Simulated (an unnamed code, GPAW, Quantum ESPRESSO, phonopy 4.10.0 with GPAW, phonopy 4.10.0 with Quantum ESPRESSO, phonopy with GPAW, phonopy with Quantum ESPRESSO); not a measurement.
**GaAs (F-43m): bases and programs for finite displacements**

How far do programs and bases agree on the phonons of GaAs (F-43m)?

Main program and level: Quantum ESPRESSO 7.5; DFT LDA, scalar-relativistic, plane waves, JTH PAW pseudopotentials (first level).

Most raw output is cut from this account.

### 1. Starting point

The structure is cubic, space group F-43m (No. 216). Conventional cell: a = 5.654 Å, b = 5.654 Å, c = 5.654 Å, α = 90.00°, β = 90.00°, γ = 90.00°. Nearest to Ga lie 4 As at 2.45 Å. As has 4 Ga at 2.45 Å nearest. Farther neighbours are not listed.

### 2. A probe with smearing

A cheap run with smearing and empty bands tells whether the crystal has a gap, which sets the smearing width and the k meshes later on.

This step: DFT LDA, scalar-relativistic, plane waves, PAW; PAW set soft_1 (unnamed code).

input.yaml

```yaml
crystal:
  lattice:
    - [-2.82685, 0.0, 2.82685]
    - [0.0, 2.82685, 2.82685]
    - [-2.82685, 2.82685, 0.0]
  atoms:
    - { symbol: Ga, position: [0.0, 0.0, 0.0] }
    - { symbol: As, position: [0.25, 0.25, 0.25] }
kpoints:
  mp_grid: { grid: [6, 6, 6] }
hamiltonian:
  xc: lda
  pseudopotentials: { kind: paw, paw: { folder: soft_1 }, xc_functional: pbe }
scf:
  occupations: { method: gaussian, width: 0.1 }
output:
  forces: true
  stress: true
  eigenvalues: true
```

Started as:

```console
$ dft run input.yaml --threads 4 --pin off --max-ram 17408MiB --backend cpu --events-out ev --progress --plain --runs-dir out
```

It took 1.5 s on 4 threads of Intel Xeon Platinum 8559C (Emerald Rapids), shared host; peak memory 0.36 GiB.

Numbers from this step:

| Quantity | Value |
| --- | --- |
| pressure | -1.920 GPa |
| volume per atom | 22.59 Å³ |
| gap on the k-mesh | 0.2834 eV |

A gap of 0.28 eV on this mesh is too small to trust, so smearing is kept; the start stands at -1.9 GPa.

### 3. Relaxing the cell, Quantum ESPRESSO LDA

A level has its own equilibrium cell, which is sought here; levels that aren't relaxed below take the first one's cell. Plane waves with JTH PAW potentials: the basis doesn't move with the atoms and converges with the cutoff.

This step: DFT LDA, scalar-relativistic, plane waves, JTH PAW pseudopotentials (Quantum ESPRESSO 7.5).

relax.py

```python
import os
import numpy as np
from ase.io import read, write
from ase.calculators.espresso import Espresso, EspressoProfile
from ase.constraints import FixSymmetry
from ase.optimize import BFGS
from ase.filters import FrechetCellFilter

def calculator(label):
    return Espresso(profile=EspressoProfile(command='mpirun -n 4 pw.x -nk 4', pseudo_dir=os.path.abspath('pseudo')), directory=label,
                    pseudopotentials={'Ga': 'Ga.upf', 'As': 'As.upf'}, kpts=(10, 10, 10),
                    input_data=dict(ecutwfc=68.0, ecutrho=340.0, occupations='smearing', smearing='gaussian', degauss=0.002, conv_thr=1e-10,
                                    mixing_beta=0.7, electron_maxstep=200, tprnfor=True, tstress=True))

atoms = read('POSCAR')
atoms.set_constraint(FixSymmetry(atoms, symprec=1e-3))
atoms.calc = calculator('relax')
opt = BFGS(FrechetCellFilter(atoms), trajectory='relax.traj')
if not opt.run(fmax=0.002, steps=80):
    raise RuntimeError('relaxation not converged')
print('cell', atoms.cell.cellpar().round(4), 'volume per atom', round(atoms.get_volume() / len(atoms), 4))
```

POSCAR

```
Ga As
 1.0000000000000000
    -2.8268499999999999    0.0000000000000000    2.8268499999999999
     0.0000000000000000    2.8268499999999999    2.8268499999999999
    -2.8268499999999999    2.8268499999999999    0.0000000000000000
 Ga  As 
   1   1
Direct
 -0.0000000000000000  0.0000000000000000 -0.0000000000000000
  0.2500000000000000  0.2500000000000000  0.2499999999999999
```

Started as:

```console
$ python relax.py
```

The steps of the relaxation:

| step | energy less that of the first step (eV) | volume (Å³) |
| --- | --- | --- |
| 1 | 0.0000 | 45.18 |
| 2 | -0.0027 | 44.92 |
| 3 | -0.0071 | 43.92 |
| 4 | -0.0071 | 43.96 |

| conventional cell, symmetrised | before | after | change |
| --- | --- | --- | --- |
| a (Å) | 5.654 | 5.602 | -0.9 % |
| b (Å) | 5.654 | 5.602 | -0.9 % |
| c (Å) | 5.654 | 5.602 | -0.9 % |
| volume (Å³/atom) | 22.59 | 21.98 | -2.7 % |

Final coordinates:

```
CELL_PARAMETERS angstrom
-2.80116 0.00000 2.80116
0.00000 2.80116 2.80116
-2.80116 2.80116 0.00000
ATOMIC_POSITIONS crystal
Ga 0.00000 0.00000 0.00000
As 0.25000 0.25000 0.25000
```

Worked out from the results:

| Item | Value |
| --- | --- |
| volume per atom | 21.98 Å³ |

The cutoff is raised for this step, since the stress converges more slowly than the forces and a low one would shrink the cell.

### 4. Forces on displaced supercells, Quantum ESPRESSO LDA (own cell)

Moving one atom of a 2×2×2 supercell by 0.01 Å and reading all forces gives a row of force constants; symmetry keeps the number of cells small.

forces.py

```python
import os
import numpy as np
from ase.io import read, write
from ase.calculators.espresso import Espresso, EspressoProfile
from glob import glob

def calculator(label):
    return Espresso(profile=EspressoProfile(command='mpirun -n 4 pw.x -nk 4', pseudo_dir=os.path.abspath('pseudo')), directory=label,
                    pseudopotentials={'Ga': 'Ga.upf', 'As': 'As.upf'}, kpts=(5, 5, 5),
                    input_data=dict(ecutwfc=50.0, ecutrho=250.0, occupations='smearing', smearing='gaussian', degauss=0.002, conv_thr=1e-10,
                                    mixing_beta=0.7, electron_maxstep=200, tprnfor=True, tstress=False))

forces = []
for name in sorted(glob('POSCAR-*')):
    atoms = read(name, format='vasp')
    atoms.calc = calculator(name.replace('POSCAR', 'disp'))
    forces.append(atoms.get_forces())
    print(name, 'energy', round(atoms.get_potential_energy(), 6), 'eV  largest force', round(float(abs(forces[-1]).max()), 5), 'eV/A', flush=True)
np.save('forces.npy', np.array(forces))
```

POSCAR

```
Ga As
 1.0000000000000000
    -2.8011573000000003    0.0000000000000000    2.8011572999999994
     0.0000000000000000    2.8011572999999976    2.8011572999999990
    -2.8011573000000003    2.8011572999999976    0.0000000000000000
 Ga  As 
   1   1
Direct
 -0.0000000000000000  0.0000000000000000  0.0000000000000000
  0.2500000000000000  0.2500000000000000  0.2500000000000000
```

displace.py

```python
import phonopy
from phonopy.interface.calculator import read_crystal_structure, write_supercells_with_displacements

cell, info = read_crystal_structure('POSCAR', interface_mode='vasp')
ph = phonopy.Phonopy(cell, supercell_matrix=[2, 2, 2], primitive_matrix='P')
ph.generate_displacements(distance=0.01)
write_supercells_with_displacements('vasp', ph.supercell, ph.supercells_with_displacements)
ph.save('phonopy_disp.yaml')
print(len(ph.supercells_with_displacements), 'displaced supercells of', len(ph.supercell), 'atoms')
```

Started as:

```console
$ python displace.py
$ python forces.py
```

Hardware: 4 MPI ranks.

The largest force components lie between 0.072 and 0.079 eV/Å. The forces are taken at 50 Ry, well under the cutoff of the relaxation, so they carry a larger basis error.

### 5. From forces to phonons, Quantum ESPRESSO LDA (own cell)

Forces over shifts give the constants, symmetry fills in the rest, and the drift of the forces is removed so that the acoustic modes vanish at Γ. Only wavevectors that fit the supercell are exact.

phonons.py

```python
import numpy as np
import phonopy

ph = phonopy.load('phonopy_disp.yaml', produce_fc=False, is_nac=False)
f = np.load('forces.npy')
ph.forces = f - f.mean(axis=1, keepdims=True)
ph.produce_force_constants()
ph.symmetrize_force_constants()
ph.run_mesh([2, 2, 2], is_gamma_center=True)
for q, w, x in zip(ph.mesh.qpoints, ph.mesh.weights, ph.mesh.frequencies):
    print('q', np.round(q, 4), 'weight', w, 'THz', np.round(x, 3))
ph.run_mesh([15, 15, 15], is_gamma_center=True)
ph.run_thermal_properties(temperatures=[100, 300], cutoff_frequency=0.05)
for t, F, S, C in zip(*ph.thermal_properties.thermal_properties):
    print(f'T {t:.0f} K  F {F:.3f} kJ/mol  S {S:.3f} J/K/mol  Cv {C:.3f} J/K/mol')
```

Started as:

```console
$ python phonons.py
```

Worked out from the results:

```
share of modes beyond 3i cm⁻¹ on the dense interpolated mesh       : 0
mean frequency                                                     : 182.1 cm⁻¹
Debye temperature (second moment)                                  : 372 K
logarithmic mean frequency                                         : 156.1 cm⁻¹
lowest frequency on the path                                       : 0 cm⁻¹
highest optical zone-centre mode (no LO-TO term)                   : 269.0 cm⁻¹
lowest optical zone-centre mode                                    : 269.0 cm⁻¹
lowest mode on the q mesh (acoustic ones at the zone centre apart) : 59.37 cm⁻¹
zero-point energy per atom                                         : 33.87 meV
heat capacity at 300 K                                             : 23.15 J/(mol atoms K)
vibrational entropy at 300 K                                       : 33.11 J/(mol atoms K)
```

No LO-TO term; unit eigenvectors of the mass-weighted matrix. Modes at Γ, with each element's share of the kinetic energy:

| mode | frequency (cm⁻¹) | symmetry | Ga % | As % |
| --- | --- | --- | --- | --- |
| 1 | 0.0 | T2 | 48 | 52 |
| 2 | 0.0 | T2 | 48 | 52 |
| 3 | 0.0 | T2 | 48 | 52 |
| 4 | 269.0 | T2 | 52 | 48 |
| 5 | 269.0 | T2 | 52 | 48 |
| 6 | 269.0 | T2 | 52 | 48 |

Displacements in mode 4 (269.0 cm⁻¹), the largest set to 1:
```
Ga1  0.00  1.00  0.46
As2  0.00 -0.93 -0.43
```

Frequencies (cm⁻¹) at each irreducible wavevector; negative means imaginary. Frequencies by wavevector:

| q (fractions) | star | mode 1 | mode 2 | mode 3 | mode 4 | mode 5 | mode 6 |
| --- | --- | --- | --- | --- | --- | --- | --- |
| 0 0 0 | 1 | 0 | 0 | 0 | 269 | 269 | 269 |
| -0.5 0 0 | 4 | 59.37 | 59.37 | 205.6 | 239.5 | 261.9 | 261.9 |
| -0.5 -0.5 0 | 3 | 75.21 | 75.21 | 221.3 | 236.3 | 253.7 | 253.7 |

Phonopy, no LO-TO term. Phonon branches along the path, in cm⁻¹:

| point | branch 1 | branch 2 | branch 3 | branch 4 | branch 5 | branch 6 |
| --- | --- | --- | --- | --- | --- | --- |
| Γ | 0 | 0 | 0 | 269 | 269 | 269 |
| halfway | 55 | 55 | 136 | 262 | 262 | 266 |
| X | 75 | 75 | 221 | 236 | 254 | 254 |
| halfway | 74 | 92 | 218 | 229 | 254 | 259 |
| U | 71 | 119 | 206 | 221 | 256 | 265 |
| jump to K | 71 | 119 | 206 | 221 | 256 | 265 |
| halfway | 45 | 79 | 138 | 259 | 264 | 266 |
| Γ | 0 | 0 | 0 | 269 | 269 | 269 |
| halfway | 41 | 41 | 127 | 264 | 266 | 266 |
| L | 59 | 59 | 206 | 240 | 262 | 262 |
| halfway | 69 | 106 | 197 | 229 | 260 | 266 |
| W | 95 | 114 | 210 | 210 | 259 | 264 |
| halfway | 85 | 95 | 216 | 223 | 256 | 260 |
| X | 75 | 75 | 221 | 236 | 254 | 254 |

The phonon density of states has structure finer than the step of the table below, so its rows give means over 10 cm⁻¹, whole bins alone (the curve runs from -10 to 287 cm⁻¹). Peaks (cm⁻¹: height): As 61.0: 0.0204, 264.7: 0.105; Ga 70.4: 0.0229, 264.7: 0.107.

Phonopy on the run's constants, 17x17x17 mesh, Gaussian sigma 2.1 cm-1. Table of phonon density of states by wavenumber; means over each step; values in 1/cm⁻¹/cell:

| wavenumber (cm⁻¹) | As | Ga |
| --- | --- | --- |
| 0 | 3.2e-5 | 3.0e-5 |
| 10 | 2.9e-4 | 2.7e-4 |
| 20 | 0.00108 | 0.00102 |
| 30 | 0.00253 | 0.00242 |
| 40 | 0.00455 | 0.00446 |
| 50 | 0.00883 | 0.00894 |
| 60 | 0.0183 | 0.0194 |
| 70 | 0.0194 | 0.0219 |
| 80 | 0.0128 | 0.0148 |
| 90 | 0.00885 | 0.00993 |
| 100 | 0.00802 | 0.00846 |
| 110 | 0.00852 | 0.00875 |
| 120 | 0.00753 | 0.00753 |
| 130 | 0.00204 | 0.00191 |
| 140 | 0.00203 | 0.00182 |
| 150 | 0.00272 | 0.00246 |
| 160 | 0.00353 | 0.00317 |
| 170 | 0.00463 | 0.00416 |
| 180 | 0.00650 | 0.00589 |
| 190 | 0.0106 | 0.00981 |
| 200 | 0.0116 | 0.0101 |
| 210 | 0.00492 | 0.00260 |
| 220 | 0.00639 | 0.00608 |
| 230 | 0.0104 | 0.0119 |
| 240 | 0.0104 | 0.0117 |
| 250 | 0.0136 | 0.0133 |
| 260 | 0.0766 | 0.0728 |
| 270 | 0.0331 | 0.0342 |
| 280 | 1.5e-5 | 1.6e-5 |

Harmonic thermodynamic functions per atom, summed by phonopy over a mesh off the zone centre; melting is ignored. Thermodynamic functions:

| T (K) | F_vib (meV/atom) | S (J/mol-atom/K) | C_V (J/mol-atom/K) |
| --- | --- | --- | --- |
| 0 | 33.87 | 0 | 0 |
| 50 | 33.13 | 4.198 | 6.927 |
| 100 | 29.09 | 11.45 | 14.51 |
| 200 | 10.33 | 24.07 | 21.21 |
| 300 | -19.55 | 33.11 | 23.15 |
| 400 | -57.52 | 39.88 | 23.9 |
| 500 | -101.8 | 45.26 | 24.27 |
| 600 | -151 | 49.71 | 24.47 |
| 700 | -204.6 | 53.49 | 24.59 |
| 800 | -261.7 | 56.78 | 24.68 |
| 900 | -322.1 | 59.69 | 24.73 |
| 1000 | -385.4 | 62.3 | 24.77 |

The lowest mode on the 2×2×2 mesh, acoustic ones at Γ apart, lies at 59 cm⁻¹.

### 6. Relaxing the cell, GPAW LDA

A level has its own equilibrium cell, which is sought here; levels that aren't relaxed below take the first one's cell. Plane waves don't move with the atoms and converge with the cutoff; the PAW setups add fixed atomic parts.

This step: DFT LDA, scalar-relativistic, plane waves, GPAW PAW setups (GPAW 26.7.0).

relax.py

```python
import os
import numpy as np
from ase.io import read, write
from gpaw import GPAW, PW, FermiDirac
from ase.constraints import FixSymmetry
from ase.optimize import BFGS
from ase.filters import FrechetCellFilter

def calculator(label):
    return GPAW(mode=PW(650), xc='LDA', kpts={'size': (10, 10, 10), 'gamma': True}, occupations=FermiDirac(0.01),
                convergence={'forces': 1e-4, 'density': 1e-7}, maxiter=200, txt=label + '.txt')

atoms = read('POSCAR')
atoms.set_constraint(FixSymmetry(atoms, symprec=1e-3))
atoms.calc = calculator('relax')
opt = BFGS(FrechetCellFilter(atoms), trajectory='relax.traj')
if not opt.run(fmax=0.002, steps=80):
    raise RuntimeError('relaxation not converged')
print('cell', atoms.cell.cellpar().round(4), 'volume per atom', round(atoms.get_volume() / len(atoms), 4))
```

POSCAR is that of step 4.

Started as:

```console
$ mpirun -n 4 gpaw python relax.py
```

Step by step:

| step | energy less that of the first step (eV) | volume (Å³) |
| --- | --- | --- |
| 1 | 0.0000 | 43.96 |
| 2 | -0.0011 | 44.12 |
| 3 | -0.0027 | 44.65 |
| 4 | -0.0027 | 44.66 |

| conventional cell, symmetrised | before | after | change |
| --- | --- | --- | --- |
| a (Å) | 5.602 | 5.632 | +0.5 % |
| b (Å) | 5.602 | 5.632 | +0.5 % |
| c (Å) | 5.602 | 5.632 | +0.5 % |
| volume (Å³/atom) | 21.98 | 22.33 | +1.6 % |

Final coordinates:

```xyz
2
Lattice="-2.8160 0.0000 2.8160 0.0000 2.8160 2.8160 -2.8160 2.8160 0.0000" Properties=species:S:1:pos:R:3 pbc="T T T"
Ga    0.0000    0.0000    0.0000
As   -1.4080    1.4080    1.4080
```

Worked out from the results:

```
volume per atom : 22.33 Å³
```

Its volume is 1.6 % above that of the first level. The cutoff is raised for this step, since the stress converges more slowly than the forces and a low one would shrink the cell.

### 7. Displaced cells, GPAW LDA (own cell)

forces.py

```python
import os
import numpy as np
from ase.io import read, write
from gpaw import GPAW, PW, FermiDirac
from glob import glob
from ase.parallel import parprint, world

def calculator(label):
    return GPAW(mode=PW(500), xc='LDA', kpts={'size': (5, 5, 5), 'gamma': True}, occupations=FermiDirac(0.01),
                convergence={'forces': 1e-4, 'density': 1e-7}, maxiter=200, txt=label + '.txt')

forces = []
for name in sorted(glob('POSCAR-*')):
    atoms = read(name, format='vasp')
    atoms.calc = calculator(name.replace('POSCAR', 'disp'))
    forces.append(atoms.get_forces())
    parprint(name, 'energy', round(atoms.get_potential_energy(), 6), 'eV  largest force', round(float(abs(forces[-1]).max()), 5), 'eV/A', flush=True)
if world.rank == 0:
    np.save('forces.npy', np.array(forces))
```

POSCAR

```
Ga As
 1.0000000000000000
    -2.8160187999999997    0.0000000000000000    2.8160187999999997
     0.0000000000000000    2.8160187999999993    2.8160187999999997
    -2.8160187999999997    2.8160187999999993    0.0000000000000000
 Ga  As 
   1   1
Direct
 -0.0000000000000000  0.0000000000000000  0.0000000000000000
  0.2500000000000000  0.2500000000000000  0.2500000000000000
```

displace.py is that of step 4.

Started as:

```console
$ python displace.py
$ mpirun -n 4 gpaw python forces.py
```

Hardware: 4 MPI ranks.

Worked out from the results:

- net force left over, by displaced cell: 0, 0 eV/Å

The largest force components lie between 0.074 and 0.081 eV/Å.

### 8. From forces to phonons, GPAW LDA (own cell)

phonons.py is that of step 5.

Started as:

```console
$ python phonons.py
```

Worked out from the results:

```
mean frequency                                                     : 184 cm⁻¹
Debye temperature (second moment)                                  : 377 K
logarithmic mean frequency                                         : 156.7 cm⁻¹
highest optical zone-centre mode (no LO-TO term)                   : 274.2 cm⁻¹
lowest optical zone-centre mode                                    : 274.2 cm⁻¹
lowest mode on the q mesh (acoustic ones at the zone centre apart) : 58.16 cm⁻¹
zero-point energy per atom                                         : 34.22 meV
heat capacity at 300 K                                             : 23.10 J/(mol atoms K)
vibrational entropy at 300 K                                       : 33.04 J/(mol atoms K)
```

No LO-TO term; unit eigenvectors of the mass-weighted matrix. The modes at Γ (shares of kinetic energy by element, %):

| mode | frequency (cm⁻¹) | symmetry | Ga % | As % |
| --- | --- | --- | --- | --- |
| 1 | 0.0 | T2 | 48 | 52 |
| 2 | 0.0 | T2 | 48 | 52 |
| 3 | 0.0 | T2 | 48 | 52 |
| 4 | 274.2 | T2 | 52 | 48 |
| 5 | 274.2 | T2 | 52 | 48 |
| 6 | 274.2 | T2 | 52 | 48 |

Frequencies (cm⁻¹) at each irreducible wavevector; negative means imaginary. Frequencies by wavevector:

| q (fractions) | star | mode 1 | mode 2 | mode 3 | mode 4 | mode 5 | mode 6 |
| --- | --- | --- | --- | --- | --- | --- | --- |
| 0 0 0 | 1 | 0 | 0 | 0 | 274.2 | 274.2 | 274.2 |
| -0.5 0 0 | 4 | 58.16 | 58.16 | 207 | 241.2 | 266.5 | 266.5 |
| -0.5 -0.5 0 | 3 | 73.44 | 73.44 | 223.1 | 240.5 | 257.9 | 257.9 |

Phonopy, no LO-TO term. The phonon branches at the labelled points (cm⁻¹):

| point | branch 1 | branch 2 | branch 3 | branch 4 | branch 5 | branch 6 |
| --- | --- | --- | --- | --- | --- | --- |
| Γ | 0 | 0 | 0 | 274 | 274 | 274 |
| halfway | 53 | 53 | 137 | 267 | 267 | 271 |
| X | 73 | 73 | 223 | 240 | 258 | 258 |
| halfway | 72 | 91 | 220 | 233 | 258 | 263 |
| U | 69 | 118 | 208 | 224 | 260 | 269 |
| jump to K | 69 | 118 | 208 | 224 | 260 | 269 |
| halfway | 44 | 78 | 139 | 263 | 269 | 270 |
| Γ | 0 | 0 | 0 | 274 | 274 | 274 |
| halfway | 40 | 40 | 127 | 268 | 270 | 270 |
| L | 58 | 58 | 207 | 241 | 266 | 266 |
| halfway | 67 | 106 | 199 | 232 | 264 | 270 |
| W | 93 | 114 | 212 | 213 | 262 | 269 |
| halfway | 84 | 94 | 217 | 226 | 260 | 265 |
| X | 73 | 73 | 223 | 240 | 258 | 258 |

The phonon density of states has structure finer than the step of the table below, so its rows give means over 10 cm⁻¹, whole bins alone (the curve runs from -10 to 292 cm⁻¹). Peaks (cm⁻¹: height): As 60.4: 0.0205, 267.7: 0.101; Ga 69.9: 0.0228, 269.6: 0.104.

Phonopy on the run's constants, 17x17x17 mesh, Gaussian sigma 2.2 cm-1. Table of phonon density of states by wavenumber; means over each step; values in 1/cm⁻¹/cell:

| wavenumber (cm⁻¹) | As | Ga |
| --- | --- | --- |
| 0 | 3.3e-5 | 2.9e-5 |
| 10 | 3.1e-4 | 2.9e-4 |
| 20 | 0.00115 | 0.00109 |
| 30 | 0.00273 | 0.00261 |
| 40 | 0.00497 | 0.00488 |
| 50 | 0.00971 | 0.00986 |
| 60 | 0.0193 | 0.0205 |
| 70 | 0.0190 | 0.0215 |
| 80 | 0.0117 | 0.0135 |
| 90 | 0.00836 | 0.00924 |
| 100 | 0.00802 | 0.00838 |
| 110 | 0.00846 | 0.00858 |
| 120 | 0.00741 | 0.00730 |
| 130 | 0.00193 | 0.00178 |
| 140 | 0.00199 | 0.00178 |
| 150 | 0.00266 | 0.00237 |
| 160 | 0.00348 | 0.00306 |
| 170 | 0.00447 | 0.00392 |
| 180 | 0.00611 | 0.00537 |
| 190 | 0.00941 | 0.00830 |
| 200 | 0.0129 | 0.0108 |
| 210 | 0.00577 | 0.00296 |
| 220 | 0.00490 | 0.00416 |
| 230 | 0.00936 | 0.0114 |
| 240 | 0.0105 | 0.0125 |
| 250 | 0.00877 | 0.00971 |
| 260 | 0.0421 | 0.0383 |
| 270 | 0.0724 | 0.0737 |
| 280 | 0.00201 | 0.00214 |

Harmonic thermodynamic functions per atom, summed by phonopy over a mesh off the zone centre; melting is ignored. Thermodynamic functions:

| T (K) | F_vib (meV/atom) | S (J/mol-atom/K) | C_V (J/mol-atom/K) |
| --- | --- | --- | --- |
| 0 | 34.22 | 0 | 0 |
| 50 | 33.47 | 4.284 | 6.931 |
| 100 | 29.39 | 11.49 | 14.38 |
| 200 | 10.64 | 24.03 | 21.12 |
| 300 | -19.17 | 33.04 | 23.1 |
| 400 | -57.07 | 39.8 | 23.88 |
| 500 | -101.2 | 45.18 | 24.25 |
| 600 | -150.4 | 49.62 | 24.46 |
| 700 | -203.8 | 53.4 | 24.59 |
| 800 | -260.9 | 56.69 | 24.67 |
| 900 | -321.2 | 59.6 | 24.73 |
| 1000 | -384.4 | 62.2 | 24.77 |

The highest mode goes from 269 cm⁻¹ in the first level to 274 cm⁻¹, in a cell 1.6 % larger.

[end of part 1 of 2]

[Host names and launcher messages were left out of these logs when they were recorded.]

[Logs are printed without paths, hosts, clocks, repeated set-up lines and the standing remarks that a program may print on its own settings, such as how far it seeks lower states.]

[Hosts, paths, dates, database ids (printed as entryN), source tags and the programs' standing remarks are cut or masked in the printed files.]
